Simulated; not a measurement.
## MgAu (Pm-3m): vibrational entropy S against temperature, fitted and tested on a withheld row

The database entry behind the starting cell differs from later determinations by our own check (0.1 to 0.3 % short, probably kX units), so it need not match the best structure at ambient conditions.

System: MgAu (Pm-3m), 1 Mg and 1 Au in the cell. Cell as run: a = 3.257, b = 3.257, c = 3.257 Å, angles 90.0, 90.0, 90.0°, 2 atoms. From the study “Lattice dynamics of MgAu (Pm-3m)”.

Method: DFT PBEsol, scalar-relativistic, plane waves, PAW; PAW set soft_1. Settings shared by all rows: cutoff 420 eV, 16×16×16 k-mesh, 4×4×4 q-mesh, Methfessel-Paxton occupations, smearing width 0.2 eV, PAW set soft 1. The program's warnings: eigensolver not converged. The phonon runs are without spin polarisation, although the cell has an odd electron count. Spin-orbit coupling is left out, which can matter for the heavy elements here. A phonon run warned that its eigensolver left some bands unconverged in a pass. These are harmonic frequencies at zero temperature: anharmonic shifts, linewidths and thermal expansion are left out.

Harmonic thermodynamic functions per atom, from the density of states. Interpolated from a 4×4×4 q mesh.

Computed values, one withheld:

```csv
temperature (K),vibrational entropy S (J/mol-atom/K)
0,0.00
50,8.41
100,17.92
200,31.69
300,40.99
400,47.87
500,53.30
600,?
700,61.57
800,64.87
900,67.78
1000,70.40
```

Choose a law, fit it, and give the withheld vibrational entropy S (temperature = 600 K).

**Law.** At high temperature the harmonic entropy is S = 3R [ln(T/θ₀) + 1] + b/T², with kθ₀ the geometric mean of ħω, so S − 3R ln T is a straight line in 1/T² (3R = 24.943 J/(mol K), T in K). Only rows from 300 K up are used. In symbols, S − 3R ln T = c0 + c1 (10⁴/T²), with vibrational entropy S in J/mol-atom/K.

**Fit.** Least squares on 7 rows: the means are 0.0388556 for 10⁴/T² and -101.725 for S − 3R ln T; the sums about the means are Sxx = 0.00819644 and Sxy = 0.0505163. So c1 = Sxy/Sxx = 6.1632 and c0 = -101.725 − c1 × 0.0388556 = -101.964.

```csv
temperature (K),10⁴/T²,S − 3R ln T,computed,fit,computed − fit
300,0.11111,-101.2817,40.99,40.993,-0.003
400,0.0625,-101.5775,47.87,47.869,0.001
500,0.04,-101.7135,53.30,53.296,0.004
700,0.020408,-101.8362,61.57,61.568,0.002
800,0.015625,-101.8669,64.87,64.869,0.001
900,0.012346,-101.8949,67.78,67.787,-0.007
1000,0.01,-101.9029,70.40,70.401,-0.001
```

The intercept is 3R (1 − ln θ₀), so θ₀ = exp(1 − c0/3R) = 162 K, or 113 cm⁻¹.

**Prediction.** At temperature = 600 K, 10⁴/T² = 0.027778, the fit gives S − 3R ln T = -101.7928, so the law predicts 57.768 J/mol-atom/K. The computed value is 57.77 J/mol-atom/K, within one unit of its last digit of the prediction. The row lies between fitted rows, so this is an interpolation.

The run (DFPT phonons, PBEsol, MgAu, 2 atoms, k-mesh 16×16×16, cutoff 420 eV, q-mesh 4×4×4) took 9.3 min on 4 threads of Arm Neoverse V1, shared host.

[Logs are printed without paths, hosts, clocks, repeated set-up lines and the standing remarks that a program may print on its own settings, such as how far it seeks lower states.]

[Hosts, paths, dates, database ids (printed as entryN), source tags and the programs' standing remarks are cut or masked in the printed files.]
